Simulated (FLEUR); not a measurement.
# NiS: parallel and opposed starts

Wanted: the moments of NiS and the energy of each order that was tried.

Main program and level: FLEUR MaX-R8.1; PBE with U = 6 eV on Ni d; all-electron FLAPW, Dirac cores, scalar-relativistic bands.

This is a report of a sequence of runs, with most program output left out.

## Step 1: The starting structure

It takes space group P6_3/mmc (No. 194, hexagonal). The conventional cell has a = 3.430 Å, b = 3.430 Å, c = 5.340 Å, α = 90.00°, β = 90.00°, γ = 120.00°. Ni has 6 S at 2.39 Å and 2 Ni at 2.67 Å nearest. S has 6 Ni at 2.39 Å nearest. Farther neighbours and most contacts between anions are not listed.

## Step 2: Order 1, typed as ferro ++

The parallel start is the test of whether parallel moments hold. A Hubbard U acts on the open shell, since semilocal functionals spread its electrons too much.

inpgen writes inp.xml from crystal.txt; cutoffs, mixing, functional, smearing and local orbitals are then set in the file. The k list default-1 (kpts.xml, not shown) is a Γ-centred 8×8×4 mesh; where the ranks do not divide the number of points, some are split in two of half the weight.

inp.xml

```
<?xml version="1.0" encoding="UTF-8" standalone="no"?>
<fleurInput fleurInputVersion="0.39">
   <comment>
      NiS
   </comment>
   <calculationSetup>
      <cutoffs Kmax="4.31" Gmax="12.9" GmaxXC="12.9" numbands="0"/>
      <scfLoop itmax="120" minDistance="0.0001" maxIterBroyd="15" imix="Anderson" alpha="0.05" precondParam="0.0" spinf="2.0" sdNocoIR="T"/>
      <coreElectrons ctail="T" frcor="F" kcrel="0" coretail_lmax="0"/>
      <xcFunctional name="pbe" relativisticCorrections="F"/>
      <magnetism jspins="2"/>
      <soc l_soc="F" theta="0.0" phi="0.0" spav="F"/>
      <expertModes spex="0" secvar="F"/>
      <geometryOptimization l_f="F" forcealpha="1.0" forcemix="BFGS" epsdisp="0.00001" epsforce="0.00001"/>
      <ldaU l_linMix="F" mixParam="0.05" spinf="1.0"/>
   </calculationSetup>
   <cell>
      <bzIntegration valenceElectrons="48.0" mode="hist" fermiSmearingEnergy="0.00183747">
         <kPointListSelection listName="default-1"/>
         <xi:include xmlns:xi="http://www.w3.org/2001/XInclude" href="kpts.xml"> </xi:include>
      </bzIntegration>
      <xi:include xmlns:xi="http://www.w3.org/2001/XInclude" href="sym.xml"> </xi:include>
      <bulkLattice scale="1.0">
         <bravaisMatrix>
            <row-1>    6.4817606073968967     0.0000000000000000     0.0000000000000000</row-1>
            <row-2>   -3.2408803036889999     5.6133693472563166     0.0000000000000000</row-2>
            <row-3>    0.0000000000000000     0.0000000000000000    10.0911375053639993</row-3>
         </bravaisMatrix>
      </bulkLattice>
   </cell>
   <atomSpecies>
      <species name="Nickel (Ni2.000" element="Ni" atomicNumber="28">
         <mtSphere radius="2.46" gridPoints="813" logIncrement="0.015"/>
         <atomicCutoffs lmax="10" lnonsphr="8"/>
         <electronConfig flipSpins="F">
            <coreConfig>(1s1/2) (2s1/2) (2p1/2) (2p3/2)</coreConfig>
            <valenceConfig>(3s1/2) (3p1/2) (3p3/2) (4s1/2) (3d3/2) (3d5/2)</valenceConfig>
            <stateOccupation state="(3d3/2)" spinUp="2.0" spinDown="1.2"/>
            <stateOccupation state="(3d5/2)" spinUp="3.0" spinDown="1.8"/>
         </electronConfig>
         <energyParameters s="4" p="4" d="3" f="4"/>
         <ldaU l="2" U="6.0" J="0.0" l_amf="F"/>
         <lo type="SCLO" l="0" n="3" eDeriv="0"/>
         <lo type="SCLO" l="1" n="3" eDeriv="0"/>
      </species>
      <species name="Sulfur (S)" element="S" atomicNumber="16">
         <mtSphere radius="1.74" gridPoints="575" logIncrement="0.02"/>
         <atomicCutoffs lmax="6" lnonsphr="4"/>
         <electronConfig flipSpins="F">
            <coreConfig>(1s1/2) (2s1/2) (2p1/2) (2p3/2)</coreConfig>
            <valenceConfig>(3s1/2) (3p1/2) (3p3/2)</valenceConfig>
            <stateOccupation state="(3p1/2)" spinUp="0.666667" spinDown="0.666667"/>
            <stateOccupation state="(3p3/2)" spinUp="1.333333" spinDown="1.333333"/>
         </electronConfig>
         <energyParameters s="3" p="3" d="3" f="4"/>
      </species>
   </atomSpecies>
   <atomGroups>
      <atomGroup species="Nickel (Ni2.000">
         <relPos label="                   1">.0000000000 .0000000000 .0000000000</relPos>
         <relPos label="                   2">.0000000000 .0000000000 1.000/2.000</relPos>
         <force calculate="T" relaxXYZ="TTT"/>
      </atomGroup>
      <atomGroup species="Sulfur (S)">
         <relPos label="                   3">1.000/3.000 -1.000/3.000 1.000/4.000</relPos>
         <relPos label="                   4">-1.000/3.000 1.000/3.000 -1.000/4.000</relPos>
         <force calculate="T" relaxXYZ="TTT"/>
      </atomGroup>
   </atomGroups>
   <output dos="F" band="F" slice="F">
      <bandDOS minEnergy="-.5*Htr" maxEnergy="0.5*Htr" sigma="0.015" storeEVData="T"/>
      <plotting iplot="0" polar="F">
         <plot TwoD="T" vec1="  1.0  0.0  0.0" vec2="  0.0  1.0  0.0" vec3="  0.0  0.0  1.0" zero="  0.0  0.0  0.0" file="plot"/>
      </plotting>
      <moessbauerParams electricFieldGradient="F" isomerShift="F" coreHyperfine="F" valenceHyperfine="F"/>
   </output>
</fleurInput>
```

crystal.txt

```
NiS
&input film=F cartesian=F /
3.43000000001  0.00000000000  0.00000000000
-1.71500000000  2.97046713499  0.00000000000
0.00000000000  0.00000000000  5.34000000000
1.8897261246
1.0 1.0 1.0

4
28 0.00000000000  0.00000000000  0.00000000000 : 2.000
28 0.00000000000  0.00000000000  0.50000000000 : 2.000
16 0.33333333333  0.66666666667  0.25000000000
16 0.66666666667  0.33333333333  0.75000000000

&kpt div1=8 div2=8 div3=4 gamma=T /
```

The run is started by

```bash
$ OMP_NUM_THREADS=1 inpgen -f crystal.txt > inpgen.log  # inp.xml is then edited as shown
$ OMP_NUM_THREADS=1 mpirun -n 4 fleur_MPI > fleur.log
```

It took 58 s on 4 MPI ranks of Intel Xeon Platinum 8488C (Sapphire Rapids), shared host; peak memory 0.31 GiB.

Spin moment in the muffin-tin sphere by atom:

| atom | spin moment in the muffin-tin sphere (μB) |
| --- | --- |
| Ni1 | 1.61 |
| Ni2 | 1.61 |
| S3 | 0.21 |
| S4 | 0.21 |

Read from the output:

* free energy: -104488.9563 eV
* program's band gap on this mesh (in a metal only a level spacing): 0.1514 eV
* magnetization: 3.986 μB
* final state: ferromagnetic

After 33 cycles the largest moment stands at 1.61 μB.

## Step 3: Order 2, typed as antiferro q=(0,0,1/2) +-+-

Reversing part of the moments tests the sign of the couplings between them.

The cell is doubled to 8 atoms to hold this order. The mesh is halved along the doubled vector, so that both cells sample the same points. The k list default-1 (kpts.xml, not shown) is a Γ-centred 8×8×2 mesh.

Changes to inp.xml since step 2:

```diff
@@ -17,3 +17,3 @@
    <cell>
-      <bzIntegration valenceElectrons="48.0" mode="hist" fermiSmearingEnergy="0.00183747">
+      <bzIntegration valenceElectrons="96.0" mode="hist" fermiSmearingEnergy="0.00183747">
          <kPointListSelection listName="default-1"/>
@@ -26,3 +26,3 @@
             <row-2>   -3.2408803036889999     5.6133693472563166     0.0000000000000000</row-2>
-            <row-3>    0.0000000000000000     0.0000000000000000    10.0911375053639993</row-3>
+            <row-3>    0.0000000000000000     0.0000000000000000    20.1822750107279987</row-3>
          </bravaisMatrix>
@@ -39,2 +39,16 @@
             <stateOccupation state="(3d5/2)" spinUp="3.0" spinDown="1.8"/>
+         </electronConfig>
+         <energyParameters s="4" p="4" d="3" f="4"/>
+         <ldaU l="2" U="6.0" J="0.0" l_amf="F"/>
+         <lo type="SCLO" l="0" n="3" eDeriv="0"/>
+         <lo type="SCLO" l="1" n="3" eDeriv="0"/>
+      </species>
+      <species name="Nickel (Ni-2.000" element="Ni" atomicNumber="28">
+         <mtSphere radius="2.46" gridPoints="813" logIncrement="0.015"/>
+         <atomicCutoffs lmax="10" lnonsphr="8"/>
+         <electronConfig flipSpins="F">
+            <coreConfig>(1s1/2) (2s1/2) (2p1/2) (2p3/2)</coreConfig>
+            <valenceConfig>(3s1/2) (3p1/2) (3p3/2) (4s1/2) (3d3/2) (3d5/2)</valenceConfig>
+            <stateOccupation state="(3d3/2)" spinUp="1.2" spinDown="2.0"/>
+            <stateOccupation state="(3d5/2)" spinUp="1.8" spinDown="3.0"/>
          </electronConfig>
@@ -60,3 +74,8 @@
          <relPos label="                   1">.0000000000 .0000000000 .0000000000</relPos>
+         <relPos label="                   3">.0000000000 .0000000000 1.000/4.000</relPos>
+         <force calculate="T" relaxXYZ="TTT"/>
+      </atomGroup>
+      <atomGroup species="Nickel (Ni-2.000">
          <relPos label="                   2">.0000000000 .0000000000 1.000/2.000</relPos>
+         <relPos label="                   4">.0000000000 .0000000000 -1.000/4.000</relPos>
          <force calculate="T" relaxXYZ="TTT"/>
@@ -64,4 +83,12 @@
       <atomGroup species="Sulfur (S)">
-         <relPos label="                   3">1.000/3.000 -1.000/3.000 1.000/4.000</relPos>
-         <relPos label="                   4">-1.000/3.000 1.000/3.000 -1.000/4.000</relPos>
+         <relPos label="                   5">1.000/3.000 -1.000/3.000 1.000/8.000</relPos>
+         <force calculate="T" relaxXYZ="TTT"/>
+      </atomGroup>
+      <atomGroup species="Sulfur (S)">
+         <relPos label="                   6">1.000/3.000 -1.000/3.000 -3.000/8.000</relPos>
+         <force calculate="T" relaxXYZ="TTT"/>
+      </atomGroup>
+      <atomGroup species="Sulfur (S)">
+         <relPos label="                   7">-1.000/3.000 1.000/3.000 3.000/8.000</relPos>
+         <relPos label="                   8">-1.000/3.000 1.000/3.000 -1.000/8.000</relPos>
          <force calculate="T" relaxXYZ="TTT"/>
```

crystal.txt

```
NiS
&input film=F cartesian=F /
3.43000000001  0.00000000000  0.00000000000
-1.71500000000  2.97046713499  0.00000000000
0.00000000000  0.00000000000  10.68000000000
1.8897261246
1.0 1.0 1.0

8
28 0.00000000000  0.00000000000  0.00000000000 : 2.000
28 0.00000000000  0.00000000000  0.50000000000 : -2.000
28 0.00000000000  0.00000000000  0.25000000000 : 2.000
28 0.00000000000  0.00000000000  0.75000000000 : -2.000
16 0.33333333333  0.66666666667  0.12500000000
16 0.33333333333  0.66666666667  0.62500000000
16 0.66666666667  0.33333333333  0.37500000000
16 0.66666666667  0.33333333333  0.87500000000

&kpt div1=8 div2=8 div3=2 gamma=T /
```

Run time: 4.8 min. Hardware: 4 MPI ranks; peak memory 0.63 GiB.

Spin moment in the muffin-tin sphere by atom:

| atom | spin moment in the muffin-tin sphere (μB) |
| --- | --- |
| Ni1 | 1.47 |
| Ni2 | -1.47 |
| Ni3 | 1.47 |
| Ni4 | -1.47 |
| S5 | 0.17 |
| S6 | -0.17 |
| S7 | 0.00 |
| S8 | 0.00 |

This step gave:

```
free energy                                                       : -208978.4758 eV
program's band gap on this mesh (in a metal only a level spacing) : 0.9948 eV
magnetization                                                     : 0 μB
final state                                                       : antiferromagnetic
```

It lies 141 meV a seeded atom under the first start, and its largest moment is 1.47 μB against 1.61 μB.

## Step 4: Run 3 (antiferro +-)

Another pattern of signs weighs the neighbour shells otherwise.

The k list default-1 (kpts.xml, not shown) is a Γ-centred 8×8×4 mesh.

Changes to inp.xml since step 3:

```diff
@@ -17,3 +17,3 @@
    <cell>
-      <bzIntegration valenceElectrons="96.0" mode="hist" fermiSmearingEnergy="0.00183747">
+      <bzIntegration valenceElectrons="48.0" mode="hist" fermiSmearingEnergy="0.00183747">
          <kPointListSelection listName="default-1"/>
@@ -26,3 +26,3 @@
             <row-2>   -3.2408803036889999     5.6133693472563166     0.0000000000000000</row-2>
-            <row-3>    0.0000000000000000     0.0000000000000000    20.1822750107279987</row-3>
+            <row-3>    0.0000000000000000     0.0000000000000000    10.0911375053639993</row-3>
          </bravaisMatrix>
@@ -74,3 +74,2 @@
          <relPos label="                   1">.0000000000 .0000000000 .0000000000</relPos>
-         <relPos label="                   3">.0000000000 .0000000000 1.000/4.000</relPos>
          <force calculate="T" relaxXYZ="TTT"/>
@@ -79,3 +78,2 @@
          <relPos label="                   2">.0000000000 .0000000000 1.000/2.000</relPos>
-         <relPos label="                   4">.0000000000 .0000000000 -1.000/4.000</relPos>
          <force calculate="T" relaxXYZ="TTT"/>
@@ -83,12 +81,4 @@
       <atomGroup species="Sulfur (S)">
-         <relPos label="                   5">1.000/3.000 -1.000/3.000 1.000/8.000</relPos>
-         <force calculate="T" relaxXYZ="TTT"/>
-      </atomGroup>
-      <atomGroup species="Sulfur (S)">
-         <relPos label="                   6">1.000/3.000 -1.000/3.000 -3.000/8.000</relPos>
-         <force calculate="T" relaxXYZ="TTT"/>
-      </atomGroup>
-      <atomGroup species="Sulfur (S)">
-         <relPos label="                   7">-1.000/3.000 1.000/3.000 3.000/8.000</relPos>
-         <relPos label="                   8">-1.000/3.000 1.000/3.000 -1.000/8.000</relPos>
+         <relPos label="                   3">1.000/3.000 -1.000/3.000 1.000/4.000</relPos>
+         <relPos label="                   4">-1.000/3.000 1.000/3.000 -1.000/4.000</relPos>
          <force calculate="T" relaxXYZ="TTT"/>
```

crystal.txt

```
NiS
&input film=F cartesian=F /
3.43000000001  0.00000000000  0.00000000000
-1.71500000000  2.97046713499  0.00000000000
0.00000000000  0.00000000000  5.34000000000
1.8897261246
1.0 1.0 1.0

4
28 0.00000000000  0.00000000000  0.00000000000 : 2.000
28 0.00000000000  0.00000000000  0.50000000000 : -2.000
16 0.33333333333  0.66666666667  0.25000000000
16 0.66666666667  0.33333333333  0.75000000000

&kpt div1=8 div2=8 div3=4 gamma=T /
```

It took 54 s on 4 MPI ranks; peak memory 0.35 GiB; 3.6 min of CPU time.

Spin moment in the muffin-tin sphere by atom:

| atom | spin moment in the muffin-tin sphere (μB) |
| --- | --- |
| Ni1 | 1.39 |
| Ni2 | -1.39 |
| S3 | 0.00 |
| S4 | 0.00 |

Read from the output:

- free energy: -104489.4036 eV
- program's band gap on this mesh (in a metal only a level spacing): 1.470 eV
- magnetization: 0 μB
- final state: antiferromagnetic

It lies 224 meV a seeded atom under the first start, and its largest moment is 1.39 μB against 1.61 μB.

## Step 5: Start 4: antiferro q=(0,1/2,0) +-+-

The cell is doubled to 8 atoms to hold this order. The mesh is halved along the doubled vector, so that both cells sample the same points. The k list default-1 (kpts.xml, not shown) is a Γ-centred 8×4×4 mesh.

Changes to inp.xml since step 4:

```diff
@@ -17,3 +17,3 @@
    <cell>
-      <bzIntegration valenceElectrons="48.0" mode="hist" fermiSmearingEnergy="0.00183747">
+      <bzIntegration valenceElectrons="96.0" mode="hist" fermiSmearingEnergy="0.00183747">
          <kPointListSelection listName="default-1"/>
@@ -24,4 +24,4 @@
          <bravaisMatrix>
-            <row-1>    6.4817606073968967     0.0000000000000000     0.0000000000000000</row-1>
-            <row-2>   -3.2408803036889999     5.6133693472563166     0.0000000000000000</row-2>
+            <row-1>    6.4817606073779999     0.0000000000000000     0.0000000000000000</row-1>
+            <row-2>   -6.4817606073779999    11.2267386945504288     0.0000000000000000</row-2>
             <row-3>    0.0000000000000000     0.0000000000000000    10.0911375053639993</row-3>
@@ -74,2 +74,3 @@
          <relPos label="                   1">.0000000000 .0000000000 .0000000000</relPos>
+         <relPos label="                   3">.0000000000 .0000000000 1.000/2.000</relPos>
          <force calculate="T" relaxXYZ="TTT"/>
@@ -77,3 +78,4 @@
       <atomGroup species="Nickel (Ni-2.000">
-         <relPos label="                   2">.0000000000 .0000000000 1.000/2.000</relPos>
+         <relPos label="                   2">.0000000000 1.000/2.000 .0000000000</relPos>
+         <relPos label="                   4">.0000000000 1.000/2.000 1.000/2.000</relPos>
          <force calculate="T" relaxXYZ="TTT"/>
@@ -81,4 +83,9 @@
       <atomGroup species="Sulfur (S)">
-         <relPos label="                   3">1.000/3.000 -1.000/3.000 1.000/4.000</relPos>
-         <relPos label="                   4">-1.000/3.000 1.000/3.000 -1.000/4.000</relPos>
+         <relPos label="                   5">1.000/3.000 1.000/3.000 1.000/4.000</relPos>
+         <relPos label="                   8">-1.000/3.000 -1.000/3.000 -1.000/4.000</relPos>
+         <force calculate="T" relaxXYZ="TTT"/>
+      </atomGroup>
+      <atomGroup species="Sulfur (S)">
+         <relPos label="                   6">1.000/3.000 -1.000/6.000 1.000/4.000</relPos>
+         <relPos label="                   7">-1.000/3.000 1.000/6.000 -1.000/4.000</relPos>
          <force calculate="T" relaxXYZ="TTT"/>
```

crystal.txt

```
NiS
&input film=F cartesian=F /
3.43000000000  0.00000000000  0.00000000000
-3.43000000000  5.94093427000  0.00000000000
0.00000000000  0.00000000000  5.34000000000
1.8897261246
1.0 1.0 1.0

8
28 0.00000000000  0.00000000000  0.00000000000 : 2.000
28 0.00000000000  0.50000000000  0.00000000000 : -2.000
28 0.00000000000  0.00000000000  0.50000000000 : 2.000
28 0.00000000000  0.50000000000  0.50000000000 : -2.000
16 0.33333333340  0.33333333340  0.25000000000
16 0.33333333335  0.83333333335  0.25000000000
16 0.66666666665  0.16666666665  0.75000000000
16 0.66666666660  0.66666666660  0.75000000000

&kpt div1=8 div2=4 div3=4 gamma=T /
```

The job ended after 9.4 min (4 MPI ranks; peak memory 0.78 GiB).

The run was cut off at its time limit.

After 37 cycles the density distance stands at 5.9e-4 me/bohr³, above the threshold of 0.0001.

## Step 6: Start 5: antiferro q=(0,1/2,0) +--+

This order needs a doubled cell of 8 atoms. The mesh is halved along the doubled vector, so that both cells sample the same points.

Changes to inp.xml since step 5:

```diff
@@ -74,3 +74,3 @@
          <relPos label="                   1">.0000000000 .0000000000 .0000000000</relPos>
-         <relPos label="                   3">.0000000000 .0000000000 1.000/2.000</relPos>
+         <relPos label="                   4">.0000000000 1.000/2.000 1.000/2.000</relPos>
          <force calculate="T" relaxXYZ="TTT"/>
@@ -79,3 +79,3 @@
          <relPos label="                   2">.0000000000 1.000/2.000 .0000000000</relPos>
-         <relPos label="                   4">.0000000000 1.000/2.000 1.000/2.000</relPos>
+         <relPos label="                   3">.0000000000 .0000000000 1.000/2.000</relPos>
          <force calculate="T" relaxXYZ="TTT"/>
@@ -84,8 +84,5 @@
          <relPos label="                   5">1.000/3.000 1.000/3.000 1.000/4.000</relPos>
-         <relPos label="                   8">-1.000/3.000 -1.000/3.000 -1.000/4.000</relPos>
-         <force calculate="T" relaxXYZ="TTT"/>
-      </atomGroup>
-      <atomGroup species="Sulfur (S)">
          <relPos label="                   6">1.000/3.000 -1.000/6.000 1.000/4.000</relPos>
          <relPos label="                   7">-1.000/3.000 1.000/6.000 -1.000/4.000</relPos>
+         <relPos label="                   8">-1.000/3.000 -1.000/3.000 -1.000/4.000</relPos>
          <force calculate="T" relaxXYZ="TTT"/>
```

crystal.txt

```
NiS
&input film=F cartesian=F /
3.43000000000  0.00000000000  0.00000000000
-3.43000000000  5.94093427000  0.00000000000
0.00000000000  0.00000000000  5.34000000000
1.8897261246
1.0 1.0 1.0

8
28 0.00000000000  0.00000000000  0.00000000000 : 2.000
28 0.00000000000  0.50000000000  0.00000000000 : -2.000
28 0.00000000000  0.00000000000  0.50000000000 : -2.000
28 0.00000000000  0.50000000000  0.50000000000 : 2.000
16 0.33333333338  0.33333333338  0.25000000000
16 0.33333333338  0.83333333338  0.25000000000
16 0.66666666662  0.16666666662  0.75000000000
16 0.66666666662  0.66666666662  0.75000000000

&kpt div1=8 div2=4 div3=4 gamma=T /
```

It took 8.6 min on 4 MPI ranks; peak memory 0.72 GiB.

The run was cut off at its time limit.

After 35 cycles the density distance stands at 4.7e-4 me/bohr³, still falling.

(Part 1 of 2 ends here.)

[Logs and program files are shortened in this print: banners, set-up blocks, solver, clock and traceback lines can be left out without a mark of their own.]

[Logs are printed without paths, hosts, clocks, repeated set-up lines and the standing remarks that a program may print on its own settings, such as how far it seeks lower states.]

[Hosts, paths, dates, database ids (printed as entryN), source tags and the programs' standing remarks are cut or masked in the printed files.]

[Where a cell is said to come from a database of computed structures, the database is the Materials Project.]
